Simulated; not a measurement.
# The substitutional impurity W_Ga in GaN (F-43m) at charge +2

Aim: the structure, spin and electronic states of W_Ga in GaN (F-43m) with charge +2. The model is a cell of 54 host atoms with 1 Ga taken out and 1 W put in.

Method: plane-wave PAW DFT, r2SCAN; relaxation and single points of a defect supercell at fixed charge in a uniform background.

## 1. The starting structure

The cell holds 54 atoms: 26 Ga, 27 N and 1 W. Its edges and angles: a = 9.542 Å, b = 9.542 Å, c = 9.542 Å, α = 60.0°, β = 60.0°, γ = 60.0°. It derives from GaN (space group F-43m). Nearest the centre at fractional (0.333, 0.667, 0.667): W35 at 0.00 Å, N30 at 1.95 Å, N18 at 1.95 Å, N34 at 1.95 Å, N36 at 1.95 Å, Ga33 at 3.18 Å, Ga17 at 3.18 Å, Ga29 at 3.18 Å. The cell carries charge +2.

Coordinates:

```xyz
54
Lattice="0.0000 6.7473 6.7473 6.7473 0.0000 6.7473 6.7473 6.7473 0.0000" Properties=species:S:1:pos:R:3 pbc="T T T"
Ga    0.0000    0.0000    0.0000
N     1.1245    1.1245    1.1245
Ga    2.2491    2.2491    0.0000
N     3.3736    3.3736    1.1245
Ga    4.4982    4.4982    0.0000
N     5.6227    5.6227    1.1245
Ga    2.2491    0.0000    2.2491
N     3.3736    1.1245    3.3736
Ga    4.4982    2.2491    2.2491
N     5.6227    3.3736    3.3736
Ga    6.7473    4.4982    2.2491
N     7.8718    5.6227    3.3736
Ga    4.4982    0.0000    4.4982
N     5.6227    1.1245    5.6227
Ga    6.7473    2.2491    4.4982
N     7.8718    3.3736    5.6227
Ga    8.9964    4.4982    4.4982
N    10.1209    5.6227    5.6227
Ga    0.0000    2.2491    2.2491
N     1.1245    3.3736    3.3736
Ga    2.2491    4.4982    2.2491
N     3.3736    5.6227    3.3736
Ga    4.4982    6.7473    2.2491
N     5.6227    7.8718    3.3736
Ga    2.2491    2.2491    4.4982
N     3.3736    3.3736    5.6227
Ga    4.4982    4.4982    4.4982
N     5.6227    5.6227    5.6227
Ga    6.7473    6.7473    4.4982
N     7.8718    7.8718    5.6227
Ga    4.4982    2.2491    6.7473
N     5.6227    3.3736    7.8718
Ga    6.7473    4.4982    6.7473
N     7.8718    5.6227    7.8718
W     8.9964    6.7473    6.7473
N    10.1209    7.8718    7.8718
Ga    0.0000    4.4982    4.4982
N     1.1245    5.6227    5.6227
Ga    2.2491    6.7473    4.4982
N     3.3736    7.8718    5.6227
Ga    4.4982    8.9964    4.4982
N     5.6227   10.1209    5.6227
Ga    2.2491    4.4982    6.7473
N     3.3736    5.6227    7.8718
Ga    4.4982    6.7473    6.7473
N     5.6227    7.8718    7.8718
Ga    6.7473    8.9964    6.7473
N     7.8718   10.1209    7.8718
Ga    4.4982    4.4982    8.9964
N     5.6227    5.6227   10.1209
Ga    6.7473    6.7473    8.9964
N     7.8718    7.8718   10.1209
Ga    8.9964    8.9964    8.9964
N    10.1209   10.1209   10.1209
```

Known beforehand: the electronic dielectric constant, 6.00, and the static one, 10.56, computed on the host (DFPT, PBEsol, on the r2SCAN cell), and a cell off the functional's own equilibrium shifts the ionic part.

The cell's shortest repeat is 9.5 Å.

The run is spin-polarised, with the moment locked to 1 μB.

## 2. Geometry, r2SCAN

Random displacements of about 0.05 Å break the site symmetry at the start, so that the relaxation can reach a distorted minimum if there is one. Forces are taken on a 2×2×2 shifted mesh. The cell holds 2 electrons fewer than the neutral one, with a uniform background that keeps it neutral on the whole. The electron count is odd, so at least one spin is unpaired; this run locks the moment at 1 μB.

File qp2_M1.relax/input.yaml:

```yaml
crystal:
  lattice:
    - [0.0, 6.74729083, 6.74729083]
    - [6.74729083, 0.0, 6.74729083]
    - [6.74729083, 6.74729083, 0.0]
  atoms:
    - { symbol: Ga, position: [0.0, 0.0, 0.0] }
    - { symbol: "N", position: [0.08333333, 0.08333333, 0.08333333] }
    - { symbol: Ga, position: [0.0, 0.0, 0.33333333] }
    - { symbol: "N", position: [0.08333333, 0.08333333, 0.41666667] }
    - { symbol: Ga, position: [0.0, 0.0, 0.66666667] }
    - { symbol: "N", position: [0.08333333, 0.08333333, 0.75] }
    - { symbol: Ga, position: [0.0, 0.33333333, 0.0] }
    - { symbol: "N", position: [0.08333333, 0.41666667, 0.08333333] }
    - { symbol: Ga, position: [0.0, 0.33333333, 0.33333333] }
    - { symbol: "N", position: [0.08333333, 0.41666667, 0.41666667] }
    - { symbol: Ga, position: [0.0, 0.33333333, 0.66666667] }
    - { symbol: "N", position: [0.08333333, 0.41666667, 0.75] }
    - { symbol: Ga, position: [0.0, 0.66666667, 0.0] }
    - { symbol: "N", position: [0.08333333, 0.75, 0.08333333] }
    - { symbol: Ga, position: [0.0, 0.66666667, 0.33333333] }
    - { symbol: "N", position: [0.08333333, 0.75, 0.41666667] }
    - { symbol: Ga, position: [0.0, 0.66666667, 0.66666667] }
    - { symbol: "N", position: [0.08333333, 0.75, 0.75] }
    - { symbol: Ga, position: [0.33333333, 0.0, 0.0] }
    - { symbol: "N", position: [0.41666667, 0.08333333, 0.08333333] }
    - { symbol: Ga, position: [0.33333333, 0.0, 0.33333333] }
    - { symbol: "N", position: [0.41666667, 0.08333333, 0.41666667] }
    - { symbol: Ga, position: [0.33333333, 0.0, 0.66666667] }
    - { symbol: "N", position: [0.41666667, 0.08333333, 0.75] }
    - { symbol: Ga, position: [0.33333333, 0.33333333, 0.0] }
    - { symbol: "N", position: [0.41666667, 0.41666667, 0.08333333] }
    - { symbol: Ga, position: [0.33333333, 0.33333333, 0.33333333] }
    - { symbol: "N", position: [0.41666667, 0.41666667, 0.41666667] }
    - { symbol: Ga, position: [0.33333333, 0.33333333, 0.66666667] }
    - { symbol: "N", position: [0.41666667, 0.41666667, 0.75] }
    - { symbol: Ga, position: [0.33333333, 0.66666667, 0.0] }
    - { symbol: "N", position: [0.41666667, 0.75, 0.08333333] }
    - { symbol: Ga, position: [0.33333333, 0.66666667, 0.33333333] }
    - { symbol: "N", position: [0.41666667, 0.75, 0.41666667] }
    - { symbol: W, position: [0.33333333, 0.66666667, 0.66666667], spin: 1.0 }
    - { symbol: "N", position: [0.41666667, 0.75, 0.75] }
    - { symbol: Ga, position: [0.66666667, 0.0, 0.0] }
    - { symbol: "N", position: [0.75, 0.08333333, 0.08333333] }
    - { symbol: Ga, position: [0.66666667, 0.0, 0.33333333] }
    - { symbol: "N", position: [0.75, 0.08333333, 0.41666667] }
    - { symbol: Ga, position: [0.66666667, 0.0, 0.66666667] }
    - { symbol: "N", position: [0.75, 0.08333333, 0.75] }
    - { symbol: Ga, position: [0.66666667, 0.33333333, 0.0] }
    - { symbol: "N", position: [0.75, 0.41666667, 0.08333333] }
    - { symbol: Ga, position: [0.66666667, 0.33333333, 0.33333333] }
    - { symbol: "N", position: [0.75, 0.41666667, 0.41666667] }
    - { symbol: Ga, position: [0.66666667, 0.33333333, 0.66666667] }
    - { symbol: "N", position: [0.75, 0.41666667, 0.75] }
    - { symbol: Ga, position: [0.66666667, 0.66666667, 0.0] }
    - { symbol: "N", position: [0.75, 0.75, 0.08333333] }
    - { symbol: Ga, position: [0.66666667, 0.66666667, 0.33333333] }
    - { symbol: "N", position: [0.75, 0.75, 0.41666667] }
    - { symbol: Ga, position: [0.66666667, 0.66666667, 0.66666667] }
    - { symbol: "N", position: [0.75, 0.75, 0.75] }
  host:
    repeats: [3, 3, 3]
    atoms:
      - { symbol: Ga, position: [0.0, 0.0, 0.0] }
      - { symbol: "N", position: [0.25, 0.25, 0.25] }
total_charge: 2
basis:
  ecutwfc: 500
  xc_grid: 2
hamiltonian:
  xc: r2scan
  pseudopotentials: { kind: paw, paw: { folder: soft_1 } }
kpoints:
  mp_grid: { grid: [2, 2, 2], shift: [0.5, 0.5, 0.5] }
magnetization:
  spin_polarized: true
  initial_magnetization: 1
  spin_locking: { lock_magnetization: hard }
scf:
  occupations: { method: fixed }
  max_iter: 100
output:
  forces: true
  charged_corrections:
    epsilon: 6.0
    static_epsilon: 10.56
    defect_position: [0.333333, 0.666667, 0.666667]
relax:
  f_tol: 0.02
  max_steps: 80
  random_displacement: { amplitude: 0.05, seed: 3655 }
checkpoint:
  write: "../qp2_M1.relax.run"
  compress: false
  write_wavefunctions: true
  write_every: 100000
```

The run is started by

```
$ dft run input.yaml --threads 4 --pin off --max-ram 15073MiB --backend cpu --events-out ev --progress --plain --runs-dir out
```

Numbers of over 12 decimals in the logs are rounded to 6 here.

Log:

```text
[... repeated set-up lines and file paths are left out, and long positions are rounded to six places ...]
Warning: This run holds its total moment fixed (magnetization.spin_locking.lock_magnetization: hard) and mixes its density by anderson or broyden (scf.mixing.algorithm, typed or taken by auto). [...]
Engine: dft, aarch64-unknown-linux-gnu
Pseudopotentials: kind: paw
Pseudopotential: Ga, paw, valence charge 13, recommended cutoff 500 eV (meta_gga), soft_1/Ga.paw
Pseudopotential: N, paw, valence charge 5, recommended cutoff 500 eV (meta_gga), soft_1/N.paw
Pseudopotential: W, paw, valence charge 14, recommended cutoff 500 eV (meta_gga), soft_1/W.paw
Functional definition: r2SCAN
  parameter k0 = 0.174
  parameter k1 = 0.065
  parameter a1 = 4.9479
  exchange = r2scan_x(k0 = k0, k1 = k1, a1 = a1)
  correlation = r2scan_c
Crystal: 54 atoms, lattice volume = 614.353 Å³
Basis set: ecut = 500 eV, 15593 PW (Γ), exchange–correlation on 144×144×144 points (8 copies of the dense FFT grid, shifted against one another)
Bands: 297, of which v1, the nominal top of the filled ones, is band 243 counted from 1 (242 counted from 0)
Symmetry: 1 space group operations
k-points: 4 of 8 (time reversal used)
Non-local potential: Ga, projectors of the file, l = 0: 2, l = 1: 2, l = 2: 3, l = 3: 1
Non-local potential: N, projectors of the file, l = 0: 2, l = 1: 2, l = 2: 1
Non-local potential: W, projectors of the file, l = 0: 3, l = 1: 2, l = 2: 2, l = 3: 1
PAW form: soft (Blöchl's): semilocal exchange-correlation on the pseudo side does not see the compensation charge
PAW frozen core: Ga, regenerated for the run's functional (the file was generated under x = pbe(κ = 0.804, μ = 0.219515), c = pbe(β = 0.066725))
PAW frozen core: N, regenerated for the run's functional (the file was generated under x = pbe(κ = 0.804, μ = 0.219515), c = pbe(β = 0.066725))
PAW frozen core: W, regenerated for the run's functional (the file was generated under x = pbe(κ = 0.804, μ = 0.219515), c = pbe(β = 0.066725))
PAW one-centre angular grid: Ga, 590 points (default); XC on 160 Gauss nodes
PAW one-centre angular grid: N, 302 points (default); XC on 160 Gauss nodes
PAW one-centre angular grid: W, 590 points (default); XC on 160 Gauss nodes
Initial density: superposition of atomic densities (chi_scale 0.1, normalization cell, long waves kept (reshape's long-wave potential 0.30 eV rms))
Starting moments: Σ|m| = 1 μB on 1 of 54 sites
Initial wavefunctions: pseudopotential atomic-orbital guess
Functional: x = r2scan, c = r2scan; τ floored in thin density (d = 2e-4 eV/Å³)
SCF iter   1: F=—  HF=-119413.847983 eV  |F-HF|=—  |Δ(HF+E_count)|=         —  Δρ=7.02e-2 (↑7.02e-2 ↓6.65e-2)  dr2=1.17e2  dr2_τ=2.31e0  dr2_m=3.65e-1  M=1.000 μB ∫|m|=1.109 μB  β_m=1.20  ethr=3.10e-3  ⟨swp⟩=4.2  Hψ=6291  notcnv=0  defer=404
preconditioner: auto → Resta (q_TF=auto, 2.623 Å⁻¹)  ε∞=4.3  [insulator: Δε(μ)=0.595 eV  Ē_g=18.056 eV  n_scr=168 (ndim 8)  ℏωp=32.7 eV  f_vac=0.000  ε∞_Penn≈4.3]
spin=Collinear: Resta preconditioning applied to the charge; magnetization (m = ρ↑ − ρ↓) channel mixes plain (no charge-response kernel on spin).
SCF iter   2: F=—  HF=-119392.589431 eV  |F-HF|=—  |Δ(HF+E_count)|=    2.13e1  Δρ=4.18e-2 (↑4.07e-2 ↓4.18e-2)  dr2=3.32e1  dr2_τ=2.62e-1  dr2_m=1.22e-1  M=1.000 μB ∫|m|=1.107 μB  β_m=1.20  ethr=3.10e-3  ⟨swp⟩=3.0  Hψ=4574  notcnv=0  defer=419  κ⁻¹=1.0e0(r=1)
SCF iter   3: F=—  HF=-119389.059265 eV  |F-HF|=—  |Δ(HF+E_count)|=    3.53e0  Δρ=2.03e-2 (↑2.03e-2 ↓2.03e-2)  dr2=6.09e0  dr2_τ=2.82e-2  dr2_m=3.04e-2  M=1.000 μB ∫|m|=1.200 μB  β_m=1.20  ethr=3.10e-3  ⟨swp⟩=2.9  Hψ=4362  notcnv=0  defer=415  κ⁻¹=6.9e-2(r=2)
SCF iter   4: F=—  HF=-119388.562241 eV  |F-HF|=—  |Δ(HF+E_count)|=   4.97e-1  Δρ=1.22e-2 (↑1.22e-2 ↓1.17e-2)  dr2=2.17e0  dr2_τ=1.99e-2  dr2_m=1.44e-2  M=1.000 μB ∫|m|=1.181 μB  β_m=1.20  ethr=1.26e-3  ⟨swp⟩=2.0  Hψ=2532  notcnv=0  defer=420  κ⁻¹=1.7e-2(r=3)
SCF iter   5: F=—  HF=-119388.296497 eV  |F-HF|=—  |Δ(HF+E_count)|=   2.66e-1  Δρ=4.86e-3 (↑3.93e-3 ↓4.86e-3)  dr2=2.89e-1  dr2_τ=5.32e-3  dr2_m=1.84e-2  M=1.000 μB ∫|m|=1.144 μB  β_m=1.20  ethr=4.47e-4  ⟨swp⟩=3.0  Hψ=4266  notcnv=0  defer=417  κ⁻¹=3.8e-3(r=4)
SCF iter   6: F=—  HF=-119388.383415 eV  |F-HF|=—  |Δ(HF+E_count)|=   8.69e-2  Δρ=2.59e-3 (↑2.59e-3 ↓2.50e-3)  dr2=8.63e-2  dr2_τ=7.82e-4  dr2_m=1.02e-3  M=1.000 μB ∫|m|=1.130 μB  β_m=1.20  ethr=5.95e-5  ⟨swp⟩=3.0  Hψ=3951  notcnv=0  defer=420  κ⁻¹=1.5e-3(r=5)
SCF iter   7: F=—  HF=-119388.421418 eV  |F-HF|=—  |Δ(HF+E_count)|=   3.80e-2  Δρ=1.95e-3 (↑1.95e-3 ↓1.70e-3)  dr2=3.57e-2  dr2_τ=3.18e-4  dr2_m=8.66e-4  M=1.000 μB ∫|m|=1.147 μB  β_m=1.20  ethr=1.78e-5  ⟨swp⟩=3.0  Hψ=4248  notcnv=0  defer=420  κ⁻¹=1.2e-4(r=6)
SCF iter   8: F=—  HF=-119388.437251 eV  |F-HF|=—  |Δ(HF+E_count)|=   1.58e-2  Δρ=1.43e-3 (↑1.43e-3 ↓1.01e-3)  dr2=1.77e-2  dr2_τ=1.57e-4  dr2_m=5.87e-4  M=1.000 μB ∫|m|=1.149 μB  β_m=1.20  ethr=7.35e-6  ⟨swp⟩=3.0  Hψ=3954  notcnv=0  defer=420  κ⁻¹=3.3e-5(r=7)
SCF iter   9: F=—  HF=-119388.437405 eV  |F-HF|=—  |Δ(HF+E_count)|=   1.53e-4  Δρ=1.08e-3 (↑1.08e-3 ↓7.85e-4)  dr2=1.11e-2  dr2_τ=6.55e-5  dr2_m=2.35e-4  M=1.000 μB ∫|m|=1.142 μB  β_m=1.20  ethr=3.65e-6  ⟨swp⟩=2.8  Hψ=3949  notcnv=0  defer=420  κ⁻¹=1.5e-5(r=8)
[...]
relax step  13: F+E_penalty+E_count = -119390.29913830 eV  Δ(F+E_penalty+E_count) = -1.213e-4 eV  max|allowed force component| = 1.307e-2 eV/Å  Δτ_max = 0.0058 Å  (11 SCF iters, accepted)
NSCF: frozen V_eff on 4 k-points
the band table was solved once a step of the walk had ended and its energy, with any forces and stress, was formed, with the checks that follow a solve (9341 applications of the Hamiltonian). They found nothing against the state; [...]
iter 1 solved again at ethr=1.12e-12 eV; its pass at ethr=3.10e-3 eV (dr2=5.43e-9 eV) is discarded
SCF iter   1: F=—  HF=-119390.299138 eV  |F-HF|=—  |Δ(HF+E_count)|=         —  Δρ=7.10e-7 (↑7.10e-7 ↓6.89e-7)  dr2=5.45e-9  dr2_τ=7.48e-11  dr2_m=2.27e-10  M=1.000 μB ∫|m|=1.129 μB  β_m=1.20  ethr=1.12e-12  ⟨swp⟩=2.0  Hψ=8497  notcnv=0
SCF iter   2: F=-119390.299138 eV  HF=-119390.299138 eV  |F-HF|=8.47e-9  |Δ(HF+E_count)|=   8.79e-9  Δρ=6.39e-7 (↑6.39e-7 ↓5.27e-7)  dr2=4.27e-9  dr2_τ=4.64e-11  dr2_m=1.56e-10  M=1.000 μB ∫|m|=1.129 μB  ethr=1.12e-12  ⟨swp⟩=2.1  Hψ=4350  notcnv=0
SCF 14 converged in 2 iterations: F = -119390.299138 eV  dr2 = 4.27e-9
NSCF: frozen V_eff on 4 k-points
the band table was solved once a step of the walk had ended and its energy, with any forces and stress, was formed, with the checks that follow a solve (7113 applications of the Hamiltonian). They found nothing against the state; [...]
SCF converged after 2 iterations
Stability not checked: this state was not tested for a lower state beside it, because the mixer in use, unlike msr1, does not test its closes by its own steps (another_mixer; see scf.mixing.algorithm and scf.lower_state_search)
Magnetization: 1.0000 μB (243.0000 up, 242.0000 down)
Absolute magnetization: 1.1287 μB (∫|ρ↑−ρ↓|, with the PAW one-centre terms)
Spin contamination: 0.0049 ħ² per cell (⟨S²⟩ above its minimum at these occupations)
Per-site moments (μB) at R_I (Å): [(-3.6655864618415853e-6, 0.800746), (-4.278027605563994e-5, 0.798109), (-1.0374812063839151e-5, 0.800500), [... 51 left out ...]
Free energy (F): -119390.299138 eV
Harris-Foulkes:  -119390.299138 eV  (|F-HF|=8.47e-9)
Internal energy: -119390.299138 eV  (E = F + TS)
E sigma→0 (E₀):  -119390.299138 eV
Fermi energy:    11.530346 (↑ 11.530346, ↓ 9.603696) eV
--- Per-component energies (eV) ---
  E_band       = -531.128960
  E_kinetic    = 6778.546118
  E_local      = -37611.832338  (includes V_loc(G=0)·N_el)
  E_nonlocal   = -1370.217405
  E_hartree    = 23674.719625
  E_xc         = -3301.252941
  E_vxc        = -3947.190600  (∫ρ·V_xc dr)
  E_paw        = -64412.721542  (= ΣΔE_a)
  E_vpaw       = -11944.483040  (= ΣTr[D̂ρ^β])
  E_aug_tail   = 0.000538  (compensation charges beyond the density's cutoff)
  E_vtau       = 214.608130  (kinetic-family band-sum trace: ∫τ·v_τ [+ j·A + Jᵃ·Aᵃ] dr)
  E_ewald      = -43129.175091
  E_core_change = -18.366102  (= ΣΔE_core)
  E_smearing   = -0.000000  (= −TS)
  E_closure    = -0.000000  (closes the sum)
  E_deformation_potential = 36.761374  (in the stress; not in F)
  Σ components = -119390.299138   (vs F -119390.299138, Δ=0.00e0)
--- Forces (eV/Å), atoms counted from 1 ---
  atom   1  Ga    -0.00036367     0.00008103    -0.00090954
  atom   2  N     -0.00349339     0.00071040     0.00003773
  [... 14 atoms left out ...]
  atom  17  Ga     0.01304171    -0.00749378    -0.00759952
  atom  18  N      0.00322244    -0.00641299    -0.00504016
  [... 6 atoms left out ...]
  atom  25  Ga    -0.00457371     0.00263385    -0.00425777
  [... 3 atoms left out ...]
  atom  29  Ga     0.00012160    -0.00154082    -0.00569435
  atom  30  N      0.00176658     0.00436619    -0.01089997
  [... 2 atoms left out ...]
  atom  33  Ga     0.00517268     0.00035572    -0.00095654
  atom  34  N     -0.00361544    -0.00123682     0.00445707
  atom  35  W     -0.00217815    -0.00013600    -0.00375115
  atom  36  N      0.00275626     0.00801742     0.00972495
  [... 10 atoms left out ...]
  atom  47  Ga     0.00403990     0.00442994    -0.00178903
  [... 7 atoms left out ...]
  max |Σ_I F_I| component: 3.62e-3 eV/Å
--- Charged-cell corrections in eV (Makov–Payne, q = +2.000 e, ε = 10.560) ---
  F (periodic)     = -119390.299138  (uncorrected; the corrections below are reported, never added to it)
  E_corr1          = +0.926584  (monopole, q²α_M/2εL)
  F Makov-Payne    = -119389.372554  (F + E_corr1; no measured alignment; for a localised charge, not one spread in a band: unchecked)
  no potential alignment in this run, which stands beside a crystal: run the host's input off dft write-host-input, and read the two finished runs by dft place-levels (neither reads a slab, a wire or a sheet, whose cell leaves a vacuum)
--- Band table (eV; the first three rows and the last of 8) ---
  k-point 0 ↑: bands = ["-66.2209", "-30.0889", "-30.0879", "-29.8927", [... 289 left out ...] "18.9234", "18.9332", "19.1960", "19.2882"]
  k-point 1 ↑: bands = ["-66.2209", "-30.0889", "-30.0879", "-29.8927", [... 289 left out ...] "18.7432", "18.7634", "19.1257", "19.2073"]
  [... further k-points left out ...]
--- Relaxed structure (13 steps of the walk, 9 accepted, 0 SCFs on fresh bases) ---
  F+E_penalty+E_count = -119390.29913830 eV   max|allowed force component| = 1.307e-2 eV/Å
  atoms:
    - { symbol: Ga, position: [-0.001481, 0.001350, 0.000732] }
    - { symbol: N, position: [0.082662, 0.083886, 0.083215] }
    [... 14 atoms left out ...]
    - { symbol: Ga, position: [-0.003318, 0.663364, 0.662777] }
    - { symbol: N, position: [0.085440, 0.746813, 0.746248] }
    [... 6 atoms left out ...]
    - { symbol: Ga, position: [0.328860, 0.331201, 0.010143] }
    [... 3 atoms left out ...]
    - { symbol: Ga, position: [0.330794, 0.330587, 0.665028] }
    - { symbol: N, position: [0.412330, 0.419975, 0.754349] }
    [... 2 atoms left out ...]
    - { symbol: Ga, position: [0.330832, 0.665764, 0.329808] }
    - { symbol: N, position: [0.412266, 0.755148, 0.419252] }
    - { symbol: W, position: [0.332694, 0.667307, 0.666588] }
    - { symbol: N, position: [0.420384, 0.746976, 0.746312] }
    [... 10 atoms left out ...]
    - { symbol: Ga, position: [0.672712, 0.330465, 0.665024] }
    [... 7 atoms left out ...]
```

The job ended after 43 min (4 threads of Arm Neoverse V2, shared host; peak memory 6.2 GiB).

Relaxation path:

| step | energy less that of the first step (eV) | largest force component (eV/Å) |
| --- | --- | --- |
| 1 | 0.0000 | 2.0936 |
| 2 | -1.4347 | 1.1196 |
| 3 | -1.7422 | 0.7680 |
| 4 | -1.8206 | 0.5491 |
| 5 | -1.8556 | 0.0609 |
| 6 | -1.8556 | 0.0600 |
| 7 | -1.8543 | 0.1571 |
| 8 | -1.8583 | 0.0445 |
| 9 | -1.8150 | 0.4127 |
| 10 | -1.8570 | 0.1384 |
| 11 | -1.8605 | 0.0228 |
| 12 | -1.8602 | 0.0491 |
| 13 | -1.8606 | 0.0131 |

Relaxation steps 7, 9, 10, 12 were tried and not accepted.

The atoms that moved most (Å, from the sites as typed, ahead of the random displacement, the mean shift of all atoms taken out):

| atom | dx | dy | dz | length |
| --- | --- | --- | --- | --- |
| Ga53 | -0.051 | 0.044 | 0.044 | 0.081 |
| Ga17 | -0.052 | -0.043 | -0.044 | 0.081 |
| Ga21 | 0.051 | -0.044 | 0.044 | 0.080 |
| Ga25 | 0.051 | 0.044 | -0.044 | 0.080 |
| Ga31 | 0.034 | 0.036 | -0.023 | 0.054 |
| Ga23 | 0.033 | -0.023 | 0.036 | 0.054 |
| Ga47 | -0.034 | 0.035 | 0.022 | 0.053 |
| Ga13 | 0.033 | 0.023 | -0.035 | 0.053 |

The largest force component ends at 0.0131 eV/Å, within the tolerance of 0.02 eV/Å. The energy fell by 1.86 eV, counted from the randomly displaced start.

Neighbours of W35 at the end:

| atom | distance (Å) |
| --- | --- |
| N36 | 1.926 |
| N18 | 1.927 |
| N30 | 1.927 |
| N34 | 1.928 |
| Ga51 | 3.228 |
| Ga23 | 3.228 |
| Ga5 | 3.229 |
| Ga13 | 3.229 |
| Ga47 | 3.229 |
| Ga31 | 3.230 |
| Ga29 | 3.230 |
| Ga33 | 3.230 |
| Ga53 | 3.242 |
| Ga21 | 3.243 |
| Ga25 | 3.243 |
| Ga17 | 3.244 |

(Part 1 of 2 ends here.)

[Logs are printed without paths, hosts, clocks, repeated set-up lines and the standing remarks that a program may print on its own settings, such as how far it seeks lower states.]

[Hosts, paths, dates, database ids (printed as entryN), source tags and the programs' standing remarks are cut or masked in the printed files.]

[A defect's name tells the site on which it was built; relaxed atoms can leave that site.]

[For some hosts the program warned that the k-mesh of the response run may be too coarse for force constants and the static dielectric constant; such warnings are not shown here.]
